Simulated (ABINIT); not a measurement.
# Quasiparticle gap of Rb2Te (Fm-3m) in ABINIT

Aim: the G0W0 gap of Rb2Te (Fm-3m) on LDA, step by step.

Calculated with ABINIT 10.8.3; LDA and many-body steps on it, plane waves.

**1. The structure**

The structure is cubic, space group Fm-3m (No. 225). The conventional cell has a = 8.562 Å, b = 8.562 Å, c = 8.562 Å, α = 90.00°, β = 90.00°, γ = 90.00°. Nearest to Rb lie 4 Te at 3.71 Å. Nearest to Te lie 8 Rb at 3.71 Å. Farther neighbours and most contacts between anions are not listed.

As a file:

```cif
data_structure
_symmetry_space_group_name_H-M 'Fm-3m'
_symmetry_Int_Tables_number 225
_cell_length_a 8.5622
_cell_length_b 8.5622
_cell_length_c 8.5622
_cell_angle_alpha 90.000
_cell_angle_beta 90.000
_cell_angle_gamma 90.000
_cell_volume 627.71
loop_
_atom_site_label
_atom_site_type_symbol
_atom_site_symmetry_multiplicity
_atom_site_Wyckoff_symbol
_atom_site_fract_x
_atom_site_fract_y
_atom_site_fract_z
_atom_site_occupancy
Rb1 Rb 8 c 0.25000 0.75000 0.75000 1
Te1 Te 4 a 0.00000 0.00000 0.00000 1
```

The cell and positions are those that the Materials Project relaxed with its own functionals (PBE, PBE+U or r2SCAN), kept fixed. Spin-orbit coupling is left out unless a step names it.

**2. Ground state**

This step: ABINIT 10.8.3; DFT, LDA, plane waves, norm-conserving pseudopotentials.

The ground-state density comes first.

Contents of run.abi:

```
acell 3*1.0 Angstrom
rprim 
  0.000000000000 4.281104429000 4.281104429000
  4.281104429000 0.000000000000 4.281104429000
  4.281104429000 4.281104429000 -0.000000000000
ntypat 2
znucl 37 52
natom 3
typat 1 1 2
xred 
  0.250000000000 0.250000000000 0.250000000000
  0.750000000000 0.750000000000 0.750000000000
  0.000000000000 0.000000000000 0.000000000000
pp_dirpath "pseudos"
pseudos "Rb.upf, Te.upf"
ecut 39
ngkpt 4 4 4
nshiftk 1
shiftk 0 0 0
kptopt 1
chksymbreak 0
nband 26
occopt 1
tolvrs 1e-10
nstep 60
prtwf 0
optforces 0
optstress 0
indata_prefix "in"
outdata_prefix "out"
tmpdata_prefix "tmp"
```

The run is started by

```
> OMP_NUM_THREADS=1 mpirun -n 8 abinit run.abi > log
```

Numbers of over 12 decimals in the logs are rounded to 6 here.

Output:

```text
.Version 10.8.3 of ABINIT. v10.8.2 released Aug 2026.

 Symmetries : space group Fm -3 m (#225); Bravais cF (face-center cubic)
================================================================================
 Values of the parameters that define the memory need of the present run
     intxc =       0    ionmov =       0      iscf =       7    lmnmax =       6
     lnmax =       6     mgfft =      72  mpssoang =       3    mqgrid =    3001
     natom =       3  nloc_mem =       1    nspden =       1   nspinor =       1
    nsppol =       1      nsym =      48    n1xccc =    2501    ntypat =       2
    occopt =       1   xclevel =       1
-    mband =          26        mffmem =           1         mkmem =           1
       mpw =       12392          nfft =      373248          nkpt =           8
================================================================================
  Rough estimation (10% accuracy) of disk space for files :
================================================================================

--------------------------------------------------------------------------------
------------- Echo of variables that govern the present computation ------------
--------------------------------------------------------------------------------
 -outvars: echo values of preprocessed input variables --------
            acell      1.8897261259E+00  1.8897261259E+00  1.8897261259E+00 Bohr

      chksymbreak           0
             ecut      3.90000000E+01 Hartree
-          fftalg         312

              ixc       -1012
              kpt      0.00000000E+00  0.00000000E+00  0.00000000E+00
                       2.50000000E-01  0.00000000E+00  0.00000000E+00
                       5.00000000E-01  0.00000000E+00  0.00000000E+00
                       2.50000000E-01  2.50000000E-01  0.00000000E+00
                       5.00000000E-01  2.50000000E-01  0.00000000E+00
                      -2.50000000E-01  2.50000000E-01  0.00000000E+00
                       5.00000000E-01  5.00000000E-01  0.00000000E+00
                      -2.50000000E-01  5.00000000E-01  2.50000000E-01
         kptrlatt        4    0    0      0    4    0      0    0    4
          kptrlen      4.57646008E+01
P           mkmem           1
            natom           3
            nband          26
            ngfft          72      72      72
             nkpt           8
            nstep          60
             nsym          48
           ntypat           2
              occ      2.000000  2.000000  2.000000  2.000000  2.000000  2.000000
                       2.000000  2.000000  2.000000  2.000000  2.000000  2.000000
                       2.000000  2.000000  2.000000  2.000000  2.000000  2.000000
                       2.000000  2.000000  2.000000  0.000000  0.000000  0.000000
                       0.000000  0.000000
        optforces           0
        optstress           0
            prtwf           0
            rprim      0.0000000000E+00  4.2811044290E+00  4.2811044290E+00
                       4.2811044290E+00  0.0000000000E+00  4.2811044290E+00
                       4.2811044290E+00  4.2811044290E+00 -0.0000000000E+00
          spgroup         225

           tolvrs      1.00000000E-10

             xred      2.5000000000E-01  2.5000000000E-01  2.5000000000E-01
                       7.5000000000E-01  7.5000000000E-01  7.5000000000E-01
[...]
znucl       37.00000   52.00000

================================================================================

 chkinp: Checking input parameters for consistency.

================================================================================
== DATASET  1 ==================================================================
-   mpi_nproc: 8, omp_nthreads: 1 (-1 if OMP is not activated)

--- !DatasetInfo
iteration_state: {dtset: 1, }
dimensions: {natom: 3, nkpt: 8, mband: 26, nsppol: 1, nspinor: 1, nspden: 1, mpw: 12392, }
cutoff_energies: {ecut:  39.0, pawecutdg:  -1.0, }
electrons: {nelect:   4.20000000E+01, charge:   0.00000000E+00, occopt:   1.00000000E+00, tsmear:   1.00000000E-02, }

 Real(R)+Recip(G) space primitive vectors, cartesian coordinates (Bohr,Bohr^-1):
 R(1)=  0.0000000  8.0901149  8.0901149  G(1)= -0.0618038  0.0618038  0.0618038
 R(2)=  8.0901149  0.0000000  8.0901149  G(2)=  0.0618038 -0.0618038  0.0618038
 R(3)=  8.0901149  8.0901149  0.0000000  G(3)=  0.0618038  0.0618038 -0.0618038
 Unit cell volume ucvol=  1.0589954E+03 bohr^3
 Angles (23,13,12)=  6.00000000E+01  6.00000000E+01  6.00000000E+01 degrees

 getcut: wavevector=  0.0000  0.0000  0.0000  ngfft=  72  72  72
         ecut(hartree)=     39.000   => boxcut(ratio)=   2.23854

 getcut : COMMENT -
  Note that boxcut > 2.2 ; recall that boxcut=Gcut(box)/Gcut(sphere) = 2
  is sufficient for exact treatment of convolution.
  Such a large boxcut is a waste : you could raise ecut
  e.g. ecut=   48.857965 Hartrees makes boxcut=2

--- Pseudopotential description ------------------------------------------------
- Rb Generated using ONCVPSP code by D. R. Hamann
- 37.00000   9.00000  180309                  znucl, zion, pspdat
12 -1012 2 -1 2226                            pspcod,pspxc,lmax,lloc,mmax
     nproj     2     2     2
  pspatm : epsatm=   34.43095479
         --- l  ekb(1:nproj) -->
[...]
pspatm: atomic psp has been read  and splines computed

- Te Generated using ONCVPSP code by D. R. Hamann
- 52.00000  24.00000  180309                  znucl, zion, pspdat
12 -1012 2 -1 1278                            pspcod,pspxc,lmax,lloc,mmax
     nproj     2     2     2
  pspatm : epsatm=   29.40961451
         --- l  ekb(1:nproj) -->
[...]
pspatm: atomic psp has been read  and splines computed

   4.12740401E+03                                ecore*ucvol(ha*bohr**3)
--------------------------------------------------------------------------------

_setup2: Arith. and geom. avg. npw (full set) are   12324.609   12324.585

================================================================================

--- !BeginCycle
iteration_state: {dtset: 1, }
solver: {iscf: 7, nstep: 60, nline: 4, wfoptalg: 0, }
tolerances: {tolvrs: 1.00E-10, }

     iter   Etot(hartree)      deltaE(h)  residm     vres2
 ETOT  1  -333.54523153088    -3.335E+02 1.030E+00 3.539E+01
 ETOT  2  -335.21779227712    -1.673E+00 5.775E-03 1.294E+03
 ETOT  3  -335.23935445016    -2.156E-02 3.966E-03 8.785E+02
 ETOT  4  -335.27087561496    -3.152E-02 1.203E-03 1.932E+02
 ETOT  5  -335.28032317948    -9.448E-03 1.551E-03 6.894E-01
 ETOT  6  -335.28016170464     1.615E-04 1.547E-03 4.170E+00
 ETOT  7  -335.28016959351    -7.889E-06 5.158E-04 3.959E+00
 ETOT  8  -335.28034269487    -1.731E-04 2.276E-04 2.087E-01
 ETOT  9  -335.28035098800    -8.293E-06 1.450E-04 2.403E-02
 ETOT 10  -335.28035211177    -1.124E-06 6.721E-05 4.322E-05
 ETOT 11  -335.28035211373    -1.957E-09 5.616E-05 1.394E-06
 ETOT 12  -335.28035211383    -1.003E-10 5.063E-05 1.134E-08
 ETOT 13  -335.28035211391    -7.964E-11 2.101E-05 3.825E-10
 ETOT 14  -335.28035211388     3.212E-11 3.849E-05 1.240E-11

 At SCF step   14       vres2   =  1.24E-11 < tolvrs=  1.00E-10 =>converged.

--- !ResultsGS
iteration_state: {dtset: 1, }
comment   : Summary of ground state results
lattice_vectors:
- [  0.0000000,   8.0901149,   8.0901149, ]
- [  8.0901149,   0.0000000,   8.0901149, ]
- [  8.0901149,   8.0901149,  -0.0000000, ]
lattice_lengths: [  11.44115,   11.44115,   11.44115, ]
lattice_angles: [ 60.000,  60.000,  60.000, ] # degrees, (23, 13, 12)
lattice_volume:   1.0589954E+03
convergence: {deltae:  3.212E-11, res2:  1.240E-11, residm:  3.849E-05, diffor:  0.000E+00, }
etotal    :  -3.35280352E+02
entropy   :   0.00000000E+00
fermie    :   1.24387312E-02
cartesian_stress_tensor: null
pressure_GPa: null
xred      :
- [  2.5000E-01,   2.5000E-01,   2.5000E-01, Rb]
- [  7.5000E-01,   7.5000E-01,   7.5000E-01, Rb]
- [  0.0000E+00,   0.0000E+00,   0.0000E+00, Te]
cartesian_forces: null
force_length_stats: {min: null, max: null, mean: null, }

 Integrated electronic density in atomic spheres:
 ------------------------------------------------
 Atom  Sphere_radius  Integrated_density
[...]
2        2.00000          6.01090557
    3        2.00000         19.96714292
================================================================================

 ----iterations are completed or convergence reached----

 Mean square residual over all n,k,spin=   21.764E-08; max=  38.489E-06
 reduced coordinates (array xred) for    3 atoms
       0.250000000000      0.250000000000      0.250000000000
       0.750000000000      0.750000000000      0.750000000000
       0.000000000000      0.000000000000      0.000000000000
 rms dE/dt=  0.0000E+00; max dE/dt=  0.0000E+00; dE/dt below (all hartree)
    1       0.000000000000      0.000000000000      0.000000000000
    2       0.000000000000      0.000000000000      0.000000000000
    3       0.000000000000      0.000000000000      0.000000000000

 cartesian coordinates (angstrom) at end:
    1      2.140552     2.140552     2.140552
    2      6.421657     6.421657     6.421657
    3      0.000000     0.000000     0.000000
 length scales=  1.889726125908  1.889726125908  1.889726125908 bohr
              =  1.000000000000  1.000000000000  1.000000000000 angstroms
 prteigrs : about to open file out_EIG
 Fermi (or HOMO) energy (hartree) =   0.01244   Average Vxc (hartree)=  -0.26921
 Eigenvalues (hartree) for nkpt=   8  k points:
 kpt#   1, nband= 26, wtk=  0.01563, kpt=  0.0000  0.0000  0.0000 (reduced coord)
  -5.74116   -3.91045   -3.91045   -3.91045   -1.24478   -1.24478   -1.24478   -1.24463
  -1.24463   -0.95739   -0.95602   -0.37630   -0.37630   -0.37630   -0.36959   -0.36959
  -0.36959   -0.30528    0.00496    0.00496    0.00496    0.07300    0.16874    0.16874
   0.24042    0.24042
 prteigrs : prtvol=0 or 1, do not print more k-points.

--- !EnergyTerms
iteration_state     : {dtset: 1, }
comment             : Components of total free energy in Hartree
kinetic             :  1.08899244453761E+02
hartree             :  1.40481968241989E+02
xc                  : -5.06558738987578E+01
Ewald energy        : -1.31426984518588E+02
psp_core            :  3.89747124037244E+00
local_psp           : -3.88314807172053E+02
non_local_psp       : -1.81613704606022E+01
total_energy        : -3.35280352113879E+02
total_energy_eV     : -9.12344316205927E+03
band_energy         : -5.62873093405292E+01

== END DATASET(S) ==============================================================
================================================================================

 -outvars: echo values of variables after computation  --------
           etotal     -3.3528035211E+02
            nband          26
             nkpt           8
          spgroup         225
 [... the other variables as echoed above ...]

 Calculation completed.
```

It took 21 s on 8 MPI ranks of Arm Neoverse V2, shared host; peak memory 1.2 GiB.

Numbers from this step:

| Item | Value |
| --- | --- |
| total energy | -9123.4432 eV |
| gap | 1.648 eV |
| k of the valence top | 0.5, 0.5, 0 |
| k of the conduction bottom | 0, 0, 0 |
| least direct gap | 1.851 eV |

The gap is indirect, with the least direct gap 0.20 eV higher.

(Continued in part 2 of 3.)

[Paths, hosts, dates, memory and timing lines, banners, echoed tables and standing remarks are left out of the program output.]

[Logs are printed without paths, hosts, clocks, repeated set-up lines and the standing remarks that a program may print on its own settings, such as how far it seeks lower states.]

[Runs of the session that timed out or met a known fault of the program may be left out.]

[Hosts, paths, dates, database ids (printed as entryN), source tags and the programs' standing remarks are cut or masked in the printed files.]

[G0W0 gaps are taken among the corrected bands and points alone; a level outside them can change the order at an edge.]

[Where the unnamed code stands beside ABINIT at settings called matched, ABINIT's density can come from a denser mesh and the files from another edition; pairs whose starting gaps differed by over 0.03 eV were left out, so agreement reads better than it is.]
